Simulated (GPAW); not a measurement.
**BaF2 (Frankdicksonite): converging an optical spectrum**

Aim: the k-mesh of the sum at mesh points that the static response and the spectrum of BaF2 (Frankdicksonite) need.

Method: DFT, PBE, plane-wave PAW (GPAW data sets), scalar-relativistic, RPA, optical limit, in GPAW 26.7.0.

## Step 1: Starting point

The structure is cubic, space group Fm-3m (No. 225). Conventional cell: a = 6.200 Å, b = 6.200 Å, c = 6.200 Å, α = 90.00°, β = 90.00°, γ = 90.00°. Ba has 8 F at 2.68 Å nearest. F has 4 Ba at 2.68 Å nearest. Farther neighbours and most contacts between anions are not listed.

## Step 2: Ground state

The self-consistent density comes first; it also tells whether there is a gap, which decides the occupations and the need for a Drude term.

gs.py

```python
from ase import Atoms
from ase.dft.bandgap import bandgap
from gpaw import GPAW, PW, FermiDirac

atoms = Atoms(['Ba', 'F', 'F'],
              cell=[[0.000000000000, 3.100050000000, 3.100050000000],
                    [3.100050000000, 0.000000000000, 3.100050000000],
                    [3.100050000000, 3.100050000000, 0.000000000000]],
              scaled_positions=[[0.000000000000, 0.000000000000, 0.000000000000],
                                [0.750000000000, 0.750000000000, 0.750000000000],
                                [0.250000000000, 0.250000000000, 0.250000000000]],
              pbc=[True, True, True])
atoms.calc = GPAW(mode=PW(550), xc='PBE', kpts={'size': (7, 7, 7), 'gamma': True},
                  occupations=FermiDirac(0.05), maxiter=150, txt='gs.txt')
print('energy (eV)', atoms.get_potential_energy())
print('Fermi level (eV)', atoms.calc.get_fermi_level())
print('valence electrons', atoms.calc.get_number_of_electrons())
print('gap (eV)', bandgap(atoms.calc, output=None)[0])
print('direct gap (eV)', bandgap(atoms.calc, direct=True, output=None)[0])
atoms.calc.write('gs.gpw')
```

Started as:

```bash
OMP_NUM_THREADS=1 python gs.py
```

Numbers of over 12 decimals in the logs are rounded to 6 here.

What it wrote:

```text
__  _  _
 | _ |_)|_||  |
 |__||  | ||/\| - 26.7.0

Versions:
  Python: 3.12.14
  ASE:    3.29.0
  Numpy:  2.5.5
  Scipy:  1.18.1
  Libxc:  7.0.0

Input parameters:
  mode=PW(ecut=550.0),
  kpts=MonkhorstPack(size=(7, 7, 7), gamma=True),
  maxiter=150,
  occupations=Occupations(name='fermi-dirac', width=0.05, fixmagmom=False),
  xc=XC(name='PBE')

Diagonalizing LCAO Hamiltonian
Converting LCAO to pw mode

[...]
|         11 |         1.764 |     2.000 |
|         12 |         8.629 |     0.000 |

Gap: 6.802 eV
Transition (v -> c):
  (s=0, k=11, n=11, [0.43, 0.29, 0.14]) -> (s=0, k=0, n=12, [0.00, 0.00, 0.00])
Direct/indirect transitions are different
Direct gap: 6.865 eV
Transition at: (s=0, k=0, n=11, [0.00, 0.00, 0.00])

--- standard output ---
energy (eV) -16.934082
Fermi level (eV) 4.039756
valence electrons 24.0
gap (eV) 6.801961
direct gap (eV) 6.865469
[key lines of the parts left out:]
Converged in 9 steps
Free energy:     -16.934082
dipole moment: (-37.506900, -37.506900, -37.506900)  # |e|*Ang
```

The job ended after 8.7 s (1 thread of Arm Neoverse V2, shared host; peak memory 0.15 GiB).

There is a gap, 6.80 eV on this mesh (points off the mesh can give less), so no carriers' term is needed.

## Step 3: Bands for the response

The response needs many more empty bands than the density does.

nscf.py

```python
from ase.dft.bandgap import bandgap
from gpaw import GPAW, FermiDirac

calc = GPAW('gs.gpw').fixed_density(kpts={'size': (9, 9, 9), 'gamma': True}, nbands=52, convergence={'bands': 46},
                                    occupations=FermiDirac(0.001), txt='nscf.txt')
print('gap (eV)', bandgap(calc, output=None)[0])
print('direct gap (eV)', bandgap(calc, direct=True, output=None)[0])
print('top band over the Fermi level (eV)', min(calc.get_eigenvalues(kpt=k)[45] for k in range(len(calc.get_ibz_k_points()))) - calc.get_fermi_level())
calc.write('full.gpw', mode='all')
```

Started as:

```bash
OMP_NUM_THREADS=1 python nscf.py
```

What it wrote:

```text
Diagonalizing LCAO Hamiltonian
Converting LCAO to pw mode
convergence criteria:
- Maximum integral of absolute [eigenst]ate change: 4e-08 eV^2 / valence electron
maximum number of iterations: 150

SCF iterations
|iter     |      energy | eigst |  dens |
|iter:   1||             | +3.71 |       |
|iter:   2||             | +2.44 |       |
|iter:   3||             | +1.50 |       |
[...]
|iter:  16||             | -7.21 |       |
|iter:  17||             | -7.36 |       |
|iter:  18||             | -7.57c|       |
SCF steps: 18
  __  _  _
 | _ |_)|_||  |
 |__||  | ||/\| - 26.7.0

Versions:
  Python: 3.12.14
  ASE:    3.29.0
  Numpy:  2.5.5
  Scipy:  1.18.1
  Libxc:  7.0.0

Input parameters:
  mode=PW(ecut=550.0),
  convergence={'bands': 46},
  gpts=array([24, 24, 24]),
  kpts=MonkhorstPack(size=(9, 9, 9), gamma=True),
  maxiter=150,
  nbands=52,
  occupations=Occupations(name='fermi-dirac', width=0.001, fixmagmom=False),
  parallel={},
  xc=XC(name='PBE')

--- standard output ---
gap (eV) 6.778602
direct gap (eV) 6.865469
top band over the Fermi level (eV) 35.079457
```

Wall time 79 s (1 thread); peak memory 0.21 GiB.

## Step 4: Dielectric function, RPA

Local fields let the induced charge screen the field inside the cell, which as a rule lowers ε, most along directions where the density is uneven.

df.py

```python
from gpaw.response.df import DielectricFunction

df = DielectricFunction('full.gpw', frequencies={'type': 'nonlinear', 'domega0': 0.03, 'omega2': 8},
                        ecut=70,
                        eta=0.12,
                        nbands=46,
                        txt='df.txt')
for direction in ['x']:
    df.get_dielectric_function(xc='RPA', direction=direction, filename=f'df_{direction}.csv')
```

Started as:

```bash
OMP_NUM_THREADS=1 python df.py
```

What it wrote:

```text
Using integrator: PointIntegrator
NonLinearFrequencyDescriptor(from 0.000 to 62.602 eV, 493 points)
Nonperiodic BCs:  [False False False]
Using integrator: PointIntegrator
NonLinearFrequencyDescriptor(from 0.000 to 62.602 eV, 493 points)
Nonperiodic BCs:  [False False False]

Calculating chi0 body with:
    Ground state adapter containing:
    Number of spins: 1
    Number of kpoints: 729
    Number of irreducible kpoints: 35
    Number of completely occupied states: 12
    Number of partially occupied states: 12

    Linear response parametrization:
    q_c: [0.0, 0.0, 0.0]
[...]
Calculating chi0 optical extensions with:
    Ground state adapter containing:
    Number of spins: 1
    Number of kpoints: 729
    Number of irreducible kpoints: 35
    Number of completely occupied states: 12
    Number of partially occupied states: 12

    Linear response parametrization:
    Number of frequency points: 493
    Planewave cutoff: 70.0
    Number of bands: 46
    Number of planewaves: 65
    Broadening (eta): 0.12
Integrating chi0 head and wings.

Symmetries of q_c:
    Direct symmetries (Uq -> q): 48
    Indirect symmetries (TUq -> q): 0
In total 48 allowed symmetries.

35 groups of equivalent kpoints. 95.198903% reduction.

Integral kind: spectral function wings
```

Elapsed: 12 s, on 1 thread; peak memory 0.32 GiB.

The Im ε, E ∥ x has structure finer than the step of the table below, so its rows give means over 0.5 eV, whole bins alone (the curve runs from 0 to 14.0 eV). Peaks (eV: height): 9.82: 3.82, 11.87: 2.48.

Values under the direct gap are tails of Lorentzian lines. The Im ε, E ∥ x by photon energy; means over each step:

```
photon energy (eV)  Im ε, E ∥ x
               0.5      0.00100
               1.0      0.00204
               1.5      0.00313
               2.0      0.00432
               2.5      0.00567
               3.0      0.00722
               3.5      0.00908
               4.0       0.0114
               4.5       0.0144
               5.0       0.0184
               5.5       0.0244
               6.0       0.0345
               6.5       0.0602
               7.0        0.222
               7.5        0.452
               8.0        0.788
               8.5         1.01
               9.0         1.60
               9.5         3.13
              10.0         3.35
              10.5         3.03
              11.0         2.05
              11.5         1.63
              12.0         2.19
              12.5         1.34
              13.0        0.599
              13.5        0.376
```

## Step 5: K-mesh of the sum at mesh points

A plain sum over mesh points converges slowly, because sharp features of the joint density of states are sampled at few places.

df.py is that of step 4.

Each run of this series follows a band step on its own mesh, and only the first axis is run.

```
k-mesh of the sum at mesh points  electronic dielectric constant ε∞, mean over x, y and z (by symmetry where fewer were run)  against the last (%)  curve against the last (%)     time  memory (GiB)
                           4×4×4                                                                                       2.251                 +0.01                        14.1     29 s          0.32
                           5×5×5                                                                                       2.251                 +0.00                        10.8     33 s          0.32
                           6×6×6                                                                                       2.251                 -0.00                         7.2     48 s          0.32
                           7×7×7                                                                                       2.251                 -0.00                         4.9     56 s          0.32
                           8×8×8                                                                                       2.251                 +0.00                         3.8     76 s          0.32
                           9×9×9                                                                                       2.251                 +0.00                         3.0     90 s          0.32
                        11×11×11                                                                                       2.251                 -0.00                         1.8  2.2 min          0.32
                        13×13×13                                                                                       2.251                 +0.00                         0.0  3.3 min          0.33
```

The curve's departure is the area between Im ε of a run and of the last, over the area under the last, as far as both reach. Times are for 1 thread of Arm Neoverse V2, shared host, the bands' step included.

The Im ε has structure finer than the step of the table below, so its rows give means over 0.25 eV, whole bins alone (the curve runs from 0 to 14.0 eV). Peaks (eV: height): 4×4×4 8.087: 1.60, 10.096: 3.96, 10.519: 3.44, 11.866: 2.56; 8×8×8 9.820: 4.00, 11.944: 2.46; 13×13×13 9.820: 3.85, 11.866: 2.41.

The runs together. Table of Im ε by photon energy; means over each step:

```
photon energy (eV)    4×4×4    8×8×8  13×13×13
              0.25   5.0e-4   5.0e-4    5.0e-4
              0.50  0.00100  0.00100   0.00100
              0.75  0.00152  0.00151   0.00151
              1.00  0.00204  0.00203   0.00203
              1.25  0.00258  0.00257   0.00257
              1.50  0.00313  0.00313   0.00313
              1.75  0.00372  0.00371   0.00371
              2.00  0.00433  0.00432   0.00432
              2.25  0.00498  0.00497   0.00497
              2.50  0.00567  0.00566   0.00566
              2.75  0.00642  0.00640   0.00640
              3.00  0.00723  0.00721   0.00721
              3.25  0.00812  0.00809   0.00809
              3.50  0.00910  0.00906   0.00906
              3.75   0.0102   0.0101    0.0101
              4.00   0.0114   0.0114    0.0114
              4.25   0.0128   0.0127    0.0127
              4.50   0.0144   0.0143    0.0143
              4.75   0.0163   0.0162    0.0162
              5.00   0.0186   0.0183    0.0183
              5.25   0.0214   0.0210    0.0210
              5.50   0.0249   0.0243    0.0243
              5.75   0.0296   0.0285    0.0285
              6.00   0.0366   0.0341    0.0341
              6.25   0.0489   0.0426    0.0425
              6.50   0.0824   0.0577    0.0571
              6.75    0.252    0.101    0.0960
              7.00    0.254    0.179     0.213
              7.25    0.139    0.408     0.336
              7.50    0.213    0.391     0.449
              7.75    0.407    0.626     0.634
              8.00     1.18    0.838     0.792
              8.25     1.04    0.901     0.929
              8.50     1.15     1.00     0.999
              8.75     1.18     1.21      1.20
              9.00     1.51     1.59      1.58
              9.25     2.42     2.12      2.11
              9.50     2.49     3.14      3.20
              9.75     3.44     3.81      3.75
             10.00     3.82     3.37      3.38
             10.25     3.35     3.04      3.04
             10.50     3.19     3.08      3.09
             10.75     2.74     2.66      2.63
             11.00     1.85     1.96      2.02
             11.25     1.47     1.60      1.60
             11.50     1.40     1.57      1.53
             11.75     2.29     2.16      2.16
             12.00     2.17     2.33      2.31
             12.25     1.54     1.68      1.71
             12.50     1.32     1.30      1.33
             12.75    0.939    0.952     0.929
             13.00    0.630    0.570     0.592
             13.25    0.705    0.494     0.407
             13.50    0.452    0.351     0.371
             13.75    0.342    0.389     0.429
```

Even the cheapest run, 4×4×4, lies within 1 % of the last. The whole curve is within 5 % from 7×7×7 on.

## Step 6: Summary of results

- k-mesh of the sum at mesh points: 4×4×4 (2.251, 29 s)

Settings that hold the static response within 1 %: k-mesh of the sum at mesh points: 4×4×4. The cheapest run is off by 0.0 %. For the whole curve within 5 %: k-mesh of the sum at mesh points: 7×7×7. The other settings weren't varied here. Convergence concerns the numerics only. Excitons and phonon-assisted transitions are missing; PBE gaps are as a rule too small, which pulls the onset down and ε∞ up. Spin-orbit coupling is left out although heavy atoms are present. The sum runs over mesh points, so small or evenly spaced maxima can still be ripples of the mesh. In this version of GPAW the matrix elements of the optical limit are incomplete, which can lower ε − 1 by up to a tenth where first-row anions or d states rule, and shift it by more in d metals.

[Machine, clock and banner lines and Python warnings are left out of the logs.]

[Logs are printed without paths, hosts, clocks, repeated set-up lines and the standing remarks that a program may print on its own settings, such as how far it seeks lower states.]

[Hosts, paths, dates, database ids (printed as entryN), source tags and the programs' standing remarks are cut or masked in the printed files.]
